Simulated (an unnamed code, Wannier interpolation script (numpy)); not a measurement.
# MgAu: Hall response under strain

How sensitive is the Hall response of MgAu to the lattice?

Calculated with the unnamed code; PBE, plane waves, spinors with spin–orbit coupling; Wannier interpolation.

The database entry behind the starting cell differs from later determinations by our own check (0.1 to 0.3 % short, probably kX units), so it need not match the best structure at ambient conditions.

## (1) The structure

The structure is cubic, space group Pm-3m (No. 221). The conventional cell has a = 3.259 Å, b = 3.259 Å, c = 3.259 Å, α = 90.00°, β = 90.00°, γ = 90.00°. Nearest to Mg lie 8 Au at 2.82 Å. Nearest to Au lie 8 Mg at 2.82 Å. Farther neighbours are not listed.

The cell is taken from the Crystallography Open Database. 

## (2) Self-consistent run, the unnamed code

A spin Hall current needs spin–orbit coupling here, so the states are spinors from the start. The run fixes the density and the energy scale for the windows of the Wannier step. A path through the zone is solved too, as a test for the model.

Contents of input.yaml:

```yaml
crystal:
  lattice:
    - [3.259, 0.0, 0.0]
    - [0.0, 3.259, 0.0]
    - [0.0, 0.0, 3.259]
  atoms:
    - { symbol: Mg, position: [0.5, 0.5, 0.5] }
    - { symbol: Au, position: [0.0, 0.0, 0.0] }
kpoints:
  mp_grid: { grid: [7, 7, 7] }
  band_path:
    path:
      - [0.0, 0.0, 0.0]
      - [0.0, 0.5, 0.0]
      - [0.5, 0.5, 0.0]
      - [0.0, 0.0, 0.0]
      - [0.5, 0.5, 0.5]
      - [0.0, 0.5, 0.0]
    npoints: 15
scf:
  occupations: { method: fermi_dirac, width: 0.05 }
  n_extra_bands: 15
  max_iter: 120
hamiltonian:
  xc: pbe
magnetization:
  noncollinear: true
  spin_orbit: true
output:
  write_bands: true
  eigenvalues: true
checkpoint:
  write: ck
```

Run with:

```console
$ dft run input.yaml --threads 4 --pin off --max-ram 9216MiB --backend cpu --events-out ev --progress --plain --runs-dir out
```

Numbers of over 12 decimals in the logs are rounded to 6 here.

What it wrote:

```text
scf.n_extra_bands = 15 over 29 filled bands (N_el = 29.0): the run solves 44 bands
Engine: dft, x86_64-unknown-linux-gnu
Pseudopotentials: kind: paw_fr
Pseudopotential: Mg, paw_fr, valence charge 10, recommended cutoff 420 eV (normal), Mg.paw#standard-fr
Pseudopotential: Au, paw_fr, valence charge 19, recommended cutoff 420 eV (normal), Au.paw#standard-fr
Functional definition: PBE
[...]
k-point 0: bands = [... 25 lower, 10.2689, 10.9842, 10.9842, 18.9749, 18.9749, 20.1247, 20.1247, 20.1247, ... 11 higher]
  k-point 1: bands = [... 25 lower, 10.2407, 10.8910, 10.8910, 17.5486, 17.5486, 19.8466, 19.8466, 20.5705, ... 11 higher]
  k-point 2: bands = [... 25 lower, 10.1268, 10.7678, 10.7678, 14.7001, 14.7001, 20.8724, 20.8724, 21.7186, ... 11 higher]
  k-point 19: bands = [... 25 lower, 11.0741, 14.0744, 14.0744, 16.0256, 16.0256, 16.8400, 16.8400, 18.1766, ... 11 higher]
[key lines of the parts left out:]
SCF converged after 8 iterations
Magnetization: |M| = 0.0000 μB,  M = (+0.0000, +0.0000, +0.0000) μB
Free energy (F): -15111.887073 eV
Fermi energy:    14.438169 eV
```

Run time: 4.7 s. Hardware: 4 threads of Intel Xeon Platinum 8488C (Sapphire Rapids), shared host; peak memory 0.48 GiB; 14 s of CPU time.

This step gave:

| Item | Value |
| --- | --- |
| Fermi energy | 14.44 eV |

The run, held to time reversal, converged; its Fermi energy lies at 14.44 eV on this program's zero.

## (3) Overlaps and projections

Hall sums need up to millions of k-points, far too many to solve directly. Wannier functions carry the Hamiltonian from a coarse mesh to any point. States in the frozen window are kept exactly on the mesh, and the wide outer window gives the s and p orbitals states to project on.

Trial orbitals: Mg 3s, Mg 3p, Au 6s, Au 6p and Au 5d (26 spinor functions). The windows are counted from the Fermi energy of the run before: outer to 37.2 eV above it, frozen to 3.0 eV.

input.yaml, the sections that differ from step 2:

```yaml
kpoints:
  mp_grid: { grid: [7, 7, 7] }
checkpoint:
  read: ck
output:
  wannier:
    kmesh: [4, 4, 4]
    projections:
      - { species: Mg, l: s, shell: 3 }
      - { species: Mg, l: p, shell: 3 }
      - { species: Au, l: s, shell: 6 }
      - { species: Au, l: p, shell: 6 }
      - { species: Au, l: d, shell: 5 }
    seedname: w
    disentanglement: { window: [5.1, 51.62], frozen_window: [5.1, 17.44] }
# crystal, scf, hamiltonian, magnetization: as in step 2
```

What it wrote:

```text
Mg: the file doesn't list 3p, so it is added from the neutral free atom; the dataset's partial waves leave at most 1.8e-2 of an orbital's norm unspanned inside its sphere
Au: the file doesn't list 6p, so it is added from the neutral free atom; the dataset's partial waves leave at most 1.8e-2 of an orbital's norm unspanned inside its sphere
[...]
Crystal: 2 atoms, lattice volume = 34.614 Å³
[...]
k-point 0: bands = [... 25 lower, 10.2688, 10.9841, 10.9841, 18.9749, 18.9749, 20.1247, 20.1247, 20.1247, ... 11 higher]
  k-point 1: bands = [... 25 lower, 10.2407, 10.8909, 10.8909, 17.5486, 17.5486, 19.8466, 19.8466, 20.5705, ... 11 higher]
  k-point 2: bands = [... 25 lower, 10.1267, 10.7678, 10.7678, 14.7001, 14.7001, 20.8724, 20.8724, 21.7186, ... 11 higher]
  k-point 19: bands = [... 25 lower, 11.0740, 14.0743, 14.0743, 16.0256, 16.0256, 16.8400, 16.8400, 18.1766, ... 11 higher]
[key lines of the parts left out:]
SCF converged after 3 iterations
Magnetization: |M| = 0.0000 μB,  M = (+0.0000, +0.0000, +0.0000) μB
Free energy (F): -15111.887073 eV
Fermi energy:    14.438157 eV
```

The job ended after 7 s (4 threads; peak memory 0.59 GiB; 20 s of CPU time).

The run warns that some states missed the solver's threshold; the test on the path below shows whether that reached the model.

The run wrote the overlaps, projections and energies for the next step.

## (4) Interpolation on dense meshes

Now the model is summed over the zone. Several meshes show the convergence; the finer ones use the symmetry of the state to skip equivalent points.

A script picks the subspace from the projections, lowers the spread by a short descent, and takes spin and orbital operators from the orthonormalised projections. Pairs of states closer than 0.02 eV are damped in the spin and orbital sums (the key broadening serves the optics alone). Meshes are rounded to multiples of the Wannier mesh, and the results are averaged over the point group, which imposes its zeros and equalities. The tops of the windows are set anew from the energies on the Wannier mesh. The key l_leaves_out drops the listed p shells from the orbital operator. 

Contents of berry.in:

```
seed = w
model = projections
fermi_energy = 14.43817
temperature = 300
threads = 4
electrons = 13
meshes = 32 32 32  64 64 64  96 96 96
reduce_mesh = true
outer_window = 5.1 50.89
frozen_window = 5.1 17.44
subspace_iterations = 15
spread_steps = 150
start = atomic
l_leaves_out = 2 4  # p shells of the metals
broadening = 0.1
bands_file = bands.tsv
path = 0 0 0  0 0.5 0  0.5 0.5 0  0 0 0  0.5 0.5 0.5  0 0.5 0
check_window = 1.5
```

Run with:

```console
$ python berry.py berry.in
```

What it wrote:

```text
Wannier interpolation of Berry-phase quantities

 bands 84, functions 26, k-points 64 (4 4 4), neighbours 6
 states in the outer window: 56 to 66; frozen: 12 to 18
 subspace: Omega_I = 21.9989 A^2 after 15 iterations; least singular value of the projections 9.16e-02; spread descent 42 steps; share on the trial orbitals 0.9824
 total spread 36.1843 A^2
   n      centre (A)                     spread (A^2)
   1    1.6295    1.6295    1.6295     1.5837
   2    1.6295    1.6295    1.6295     1.5837
   3    1.6295    1.6295    1.6295     1.6559
   4    1.6295    1.6295    1.6295     1.6559
   5    1.6295    1.6295    1.6295     1.6561
   6    1.6295    1.6295    1.6295     1.6561
[...]
sums are averaged over 96 operations of the point group (48 with time reversal)
 Fermi level of the model for 13 electrons at 300 K: 14.2706 eV (-168 meV from the typed one)

 bands on the path within 1.5 eV of the Fermi level: miss against the run's own, r.m.s. 128.2 meV, largest 350 meV (158 levels)
 model ready after 6 s

 anomalous Hall conductivity at the Fermi level (S/cm)
   mesh            T = 0: yz          zx          xy    |  T: yz          zx          xy       seconds   points summed
   32   32   32          0.0         0.0         0.0  |         0.0         0.0         0.0      11.4     32768
   64   64   64          0.0         0.0         0.0  |         0.0         0.0         0.0       3.8     10560
   96   96   96          0.0         0.0         0.0  |         0.0         0.0         0.0      10.0     29120
 mesh 32 32 32: spin Hall z:xy x:yz y:zx     366.3     366.3     366.3; orbital     154.7     154.7     154.7; Nernst   0.000   0.000   0.000
 mesh 64 64 64: spin Hall z:xy x:yz y:zx     362.6     362.6     362.6; orbital     155.9     155.9     155.9; Nernst   0.000   0.000   0.000
 mesh 96 96 96: spin Hall z:xy x:yz y:zx     363.6     363.6     363.6; orbital     156.9     156.9     156.9; Nernst   0.000   0.000   0.000
 largest part removed by the averaging on the shifted mesh 32 32 32 (noise of model and mesh): ahc 0, shc 14, ohc 6

 at the Fermi level, T = 300 K: states below 13.000, density of states 0.565 /eV a cell
[...]
plasma energies xx yy zz (eV):    8.414    8.414    8.414
[...]
spin Hall conductivity ((hbar/e) S/cm); rows current, columns field
   x         0.0        0.0        0.0
             0.0        0.0      363.6
             0.0     -363.6        0.0
   y         0.0        0.0     -363.6
             0.0        0.0        0.0
           363.6        0.0        0.0
   z         0.0      363.6        0.0
          -363.6        0.0        0.0
             0.0        0.0        0.0
 orbital (atom-centred) Hall conductivity ((hbar/e) S/cm); rows current, columns field
   x         0.0        0.0        0.0
             0.0        0.0      156.9
             0.0     -156.9        0.0
   y         0.0        0.0     -156.9
             0.0        0.0        0.0
           156.9        0.0        0.0
   z         0.0      156.9        0.0
          -156.9        0.0        0.0
             0.0        0.0        0.0
[...]
done after 31 s
```

It took 32 s on 4 threads; peak memory 0.26 GiB; 1.8 min of CPU time.

The model misses the run's bands near the Fermi energy by more than 50 meV r.m.s. or 400 meV, so its sums are not taken as properties.

Read from the output:

* least singular value of the projections: 0.09156
* miss along the path near the Fermi energy, r.m.s.: 0.1282 eV
* miss along the path near the Fermi energy, largest: 0.3498 eV

## (5) The state with spin–orbit coupling, the unnamed code

The cell is changed (volume strain +0.030, counted from the unstrained cell), and the chain is run anew.

The cell differs from the one that the last finished run ended in (a 3.259 → 3.291 Å, b 3.259 → 3.291 Å, c 3.259 → 3.291 Å).

input.yaml, the sections that differ from step 3:

```yaml
crystal:
  lattice:
    - [3.29126943, 0.0, 0.0]
    - [0.0, 3.29126943, 0.0]
    - [0.0, 0.0, 3.29126943]
  atoms:
    - { symbol: Mg, position: [0.5, 0.5, 0.5] }
    - { symbol: Au, position: [0.0, 0.0, 0.0] }
kpoints:
  mp_grid: { grid: [6, 6, 6] }
  band_path:
    path:
      - [0.0, 0.0, 0.0]
      - [0.0, 0.5, 0.0]
      - [0.5, 0.5, 0.0]
      - [0.0, 0.0, 0.0]
      - [0.5, 0.5, 0.5]
      - [0.0, 0.5, 0.0]
    npoints: 15
output:
  write_bands: true
  eigenvalues: true
checkpoint:
  write: ck
# scf, hamiltonian, magnetization: as in step 3
```

Run with:

```console
$ dft run input.yaml --threads 4 --pin off --max-ram 9216MiB --backend cpu --events-out ev --progress --plain --runs-dir out
```

What it wrote:

```text
[...]
Crystal: 2 atoms, lattice volume = 35.653 Å³
Basis set: ecut = 420 eV, 739 PW (Γ)
Bands: 44, of which v1, the nominal top of the filled ones, is band 29 counted from 1 (28 counted from 0)
Symmetry: 48 space group operations + 48 with time reversal
[...]
k-points: 20 of 216
Projection manifold: j_resolved (fully-relativistic pseudo-atomic orbitals)
[...]
k-point 0: bands = [... 25 lower, 9.8248, 10.5219, 10.5219, 18.3756, 18.3756, 19.4955, 19.4955, 19.4955, ... 11 higher]
  k-point 1: bands = [... 25 lower, 9.7885, 10.4086, 10.4086, 16.4788, 16.4788, 19.3430, 19.3430, 20.0794, ... 11 higher]
  k-point 2: bands = [... 25 lower, 9.6510, 10.2946, 10.2946, 13.2851, 13.2851, 20.6517, 20.6517, 21.5164, ... 11 higher]
  k-point 19: bands = [... 25 lower, 10.7433, 14.8286, 14.8286, 16.2815, 16.2815, 16.2841, 16.2841, 16.2841, ... 11 higher]
[key lines of the parts left out:]
SCF converged after 8 iterations
Magnetization: |M| = 0.0000 μB,  M = (+0.0000, +0.0000, +0.0000) μB
Free energy (F): -15111.825216 eV
Fermi energy:    13.866053 eV
```

The job ended after 3.3 s (4 threads; peak memory 0.49 GiB; 12 s of CPU time).

Numbers from this step:

```yaml
fermi_energy: 13.87 eV
```

The run, held to time reversal, converged; its Fermi energy lies at 13.87 eV on this program's zero.

## (6) The Wannier set

The Wannier step is made anew for this run.

Trial orbitals: Mg 3s, Mg 3p, Au 6s, Au 6p and Au 5d (26 spinor functions). The windows are counted from the Fermi energy of the run before: outer to 36.5 eV above it, frozen to 3.0 eV.

input.yaml, the sections that differ from step 5:

```yaml
kpoints:
  mp_grid: { grid: [6, 6, 6] }
checkpoint:
  read: ck
output:
  wannier:
    kmesh: [4, 4, 4]
    projections:
      - { species: Mg, l: s, shell: 3 }
      - { species: Mg, l: p, shell: 3 }
      - { species: Au, l: s, shell: 6 }
      - { species: Au, l: p, shell: 6 }
      - { species: Au, l: d, shell: 5 }
    seedname: w
    disentanglement: { window: [4.78, 50.32], frozen_window: [4.78, 16.87] }
# crystal, scf, hamiltonian, magnetization: as in step 5
```

What it wrote:

```text
[...]
Crystal: 2 atoms, lattice volume = 35.653 Å³
Basis set: ecut = 420 eV, 739 PW (Γ)
Bands: 44, of which v1, the nominal top of the filled ones, is band 29 counted from 1 (28 counted from 0)
Symmetry: 48 space group operations + 48 with time reversal
[...]
k-points: 20 of 216
Projection manifold: j_resolved (fully-relativistic pseudo-atomic orbitals)
[...]
k-point 0: bands = [... 25 lower, 9.8248, 10.5219, 10.5219, 18.3756, 18.3756, 19.4955, 19.4955, 19.4955, ... 11 higher]
  k-point 1: bands = [... 25 lower, 9.7885, 10.4086, 10.4086, 16.4788, 16.4788, 19.3430, 19.3430, 20.0794, ... 11 higher]
  k-point 2: bands = [... 25 lower, 9.6510, 10.2946, 10.2946, 13.2851, 13.2851, 20.6517, 20.6517, 21.5164, ... 11 higher]
  k-point 19: bands = [... 25 lower, 10.7433, 14.8286, 14.8286, 16.2815, 16.2815, 16.2841, 16.2841, 16.2841, ... 11 higher]
[key lines of the parts left out:]
SCF converged after 2 iterations
Magnetization: |M| = 0.0000 μB,  M = (+0.0000, +0.0000, +0.0000) μB
Free energy (F): -15111.825216 eV
Fermi energy:    13.866052 eV
```

It took 6.8 s on 4 threads; peak memory 0.59 GiB; 19 s of CPU time.

The run warns that some states missed the solver's threshold; the test on the path below shows whether that reached the model.

The run wrote the overlaps, projections and energies for the next step.

## (7) Berry-phase sums

The script again builds its own model from the overlaps and sums it.

Contents of berry.in:

```
seed = w
model = projections
fermi_energy = 13.86605
temperature = 300
threads = 4
electrons = 13
meshes = 28 28 28  64 64 64  96 96 96
reduce_mesh = true
outer_window = 4.78 49.56
frozen_window = 4.78 16.87
subspace_iterations = 15
spread_steps = 150
start = atomic
broadening = 0.1
bands_file = bands.tsv
path = 0 0 0  0 0.5 0  0.5 0.5 0  0 0 0  0.5 0.5 0.5  0 0.5 0
check_window = 1.5
```

Run with:

```console
$ python berry.py berry.in
```

What it wrote:

```text
Wannier interpolation of Berry-phase quantities

 bands 84, functions 26, k-points 64 (4 4 4), neighbours 6
 states in the outer window: 56 to 66; frozen: 12 to 18
 subspace: Omega_I = 22.4325 A^2 after 15 iterations; least singular value of the projections 9.60e-02; spread descent 45 steps; share on the trial orbitals 0.9835
 total spread 36.8315 A^2
   n      centre (A)                     spread (A^2)
   1    1.6456    1.6456    1.6457     1.6016
   2    1.6457    1.6456    1.6456     1.6016
   3    1.6456    1.6456    1.6456     1.7055
   4    1.6456    1.6456    1.6456     1.7055
   5    1.6456    1.6456    1.6456     1.7056
   6    1.6456    1.6456    1.6456     1.7056
[...]
sums are averaged over 96 operations of the point group (48 with time reversal)
 Fermi level of the model for 13 electrons at 300 K: 13.7081 eV (-158 meV from the typed one)

 bands on the path within 1.5 eV of the Fermi level: miss against the run's own, r.m.s. 120.5 meV, largest 328 meV (164 levels)
 model ready after 7 s

 anomalous Hall conductivity at the Fermi level (S/cm)
   mesh            T = 0: yz          zx          xy    |  T: yz          zx          xy       seconds   points summed
   28   28   28          0.0         0.0         0.0  |         0.0         0.0         0.0       7.2     21952
   64   64   64          0.0         0.0         0.0  |         0.0         0.0         0.0       3.8     10560
   96   96   96          0.0         0.0         0.0  |         0.0         0.0         0.0       9.5     29120
 mesh 28 28 28: spin Hall z:xy x:yz y:zx     366.1     366.1     366.1; orbital    -285.2    -285.2    -285.2; Nernst   0.000   0.000   0.000
 mesh 64 64 64: spin Hall z:xy x:yz y:zx     365.7     365.7     365.7; orbital    -286.4    -286.4    -286.4; Nernst   0.000   0.000   0.000
 mesh 96 96 96: spin Hall z:xy x:yz y:zx     368.4     368.4     368.4; orbital    -286.2    -286.2    -286.2; Nernst   0.000   0.000   0.000
 largest part removed by the averaging on the shifted mesh 28 28 28 (noise of model and mesh): ahc 0, shc 10, ohc 17

 at the Fermi level, T = 300 K: states below 13.000, density of states 0.594 /eV a cell
[...]
plasma energies xx yy zz (eV):    8.183    8.183    8.183
[...]
spin Hall conductivity ((hbar/e) S/cm); rows current, columns field
   x         0.0        0.0        0.0
             0.0        0.0      368.4
             0.0     -368.4        0.0
   y         0.0        0.0     -368.4
             0.0        0.0        0.0
           368.4        0.0        0.0
   z         0.0      368.4        0.0
          -368.4        0.0        0.0
             0.0        0.0        0.0
 orbital (atom-centred) Hall conductivity ((hbar/e) S/cm); rows current, columns field
   x         0.0        0.0        0.0
             0.0        0.0     -286.2
             0.0      286.2        0.0
   y         0.0        0.0      286.2
             0.0        0.0        0.0
          -286.2        0.0        0.0
   z         0.0     -286.2        0.0
           286.2        0.0        0.0
             0.0        0.0        0.0
[...]
done after 27 s
```

Wall time 27 s (4 threads); peak memory 0.26 GiB.

The model misses the run's bands near the Fermi energy by more than 50 meV r.m.s. or 400 meV, so its sums are not taken as properties.

Numbers from this step:

```yaml
least_singular_value_of_the_projections: 0.09605
miss_along_the_path_near_the_fermi_energy_r_m_s: 0.1205 eV
miss_along_the_path_near_the_fermi_energy_largest: 0.3283 eV
```

## (8) SCF on spinors, the unnamed code

The cell is changed (volume strain +0.060, counted from the unstrained cell), and the chain is run anew.

The cell differs from the one that the last finished run ended in (a 3.291 → 3.323 Å, b 3.291 → 3.323 Å, c 3.291 → 3.323 Å).

input.yaml, the sections that differ from step 6:

```yaml
crystal:
  lattice:
    - [3.32291819, 0.0, 0.0]
    - [0.0, 3.32291819, 0.0]
    - [0.0, 0.0, 3.32291819]
  atoms:
    - { symbol: Mg, position: [0.5, 0.5, 0.5] }
    - { symbol: Au, position: [0.0, 0.0, 0.0] }
kpoints:
  mp_grid: { grid: [6, 6, 6] }
  band_path:
    path:
      - [0.0, 0.0, 0.0]
      - [0.0, 0.5, 0.0]
      - [0.5, 0.5, 0.0]
      - [0.0, 0.0, 0.0]
      - [0.5, 0.5, 0.5]
      - [0.0, 0.5, 0.0]
    npoints: 15
output:
  write_bands: true
  eigenvalues: true
checkpoint:
  write: ck
# scf, hamiltonian, magnetization: as in step 6
```

Run with:

```console
$ dft run input.yaml --threads 4 --pin off --max-ram 9216MiB --backend cpu --events-out ev --progress --plain --runs-dir out
```

What it wrote:

```text
[...]
Crystal: 2 atoms, lattice volume = 36.691 Å³
Basis set: ecut = 420 eV, 739 PW (Γ)
Bands: 44, of which v1, the nominal top of the filled ones, is band 29 counted from 1 (28 counted from 0)
Symmetry: 48 space group operations + 48 with time reversal
[...]
k-points: 20 of 216
Projection manifold: j_resolved (fully-relativistic pseudo-atomic orbitals)
[...]
k-point 0: bands = [... 25 lower, 9.4002, 10.0789, 10.0789, 17.8094, 17.8094, 18.9008, 18.9008, 18.9008, ... 11 higher]
  k-point 1: bands = [... 25 lower, 9.3677, 9.9707, 9.9707, 15.9154, 15.9154, 18.7514, 18.7514, 19.4710, ... 11 higher]
  k-point 2: bands = [... 25 lower, 9.2427, 9.8588, 9.8588, 12.7654, 12.7654, 20.0402, 20.0402, 20.8880, ... 11 higher]
  k-point 19: bands = [... 25 lower, 10.2752, 14.3744, 14.3744, 15.6202, 15.6202, 15.7896, 15.7896, 15.7896, ... 11 higher]
[key lines of the parts left out:]
SCF converged after 8 iterations
Magnetization: |M| = 0.0000 μB,  M = (+0.0000, +0.0000, +0.0000) μB
Free energy (F): -15111.822787 eV
Fermi energy:    13.365726 eV
```

The job ended after 3.3 s (4 threads; peak memory 0.49 GiB; 12 s of CPU time).

This step gave:

```yaml
fermi_energy: 13.37 eV
```

The run, held to time reversal, converged; its Fermi energy lies at 13.37 eV on this program's zero.

(Continued in part 2 of 2.)

[Logs and program files are shortened in this print: banners, set-up blocks, solver, clock and traceback lines can be left out without a mark of their own.]

[Logs are printed without paths, hosts, clocks, repeated set-up lines and the standing remarks that a program may print on its own settings, such as how far it seeks lower states.]

[Hosts, paths, dates, database ids (printed as entryN), source tags and the programs' standing remarks are cut or masked in the printed files.]

[Where a cell is said to come from a database of computed structures, the database is the Materials Project.]

[Lattice constants of own cells that a recipe calls measured were typed without a cited source.]
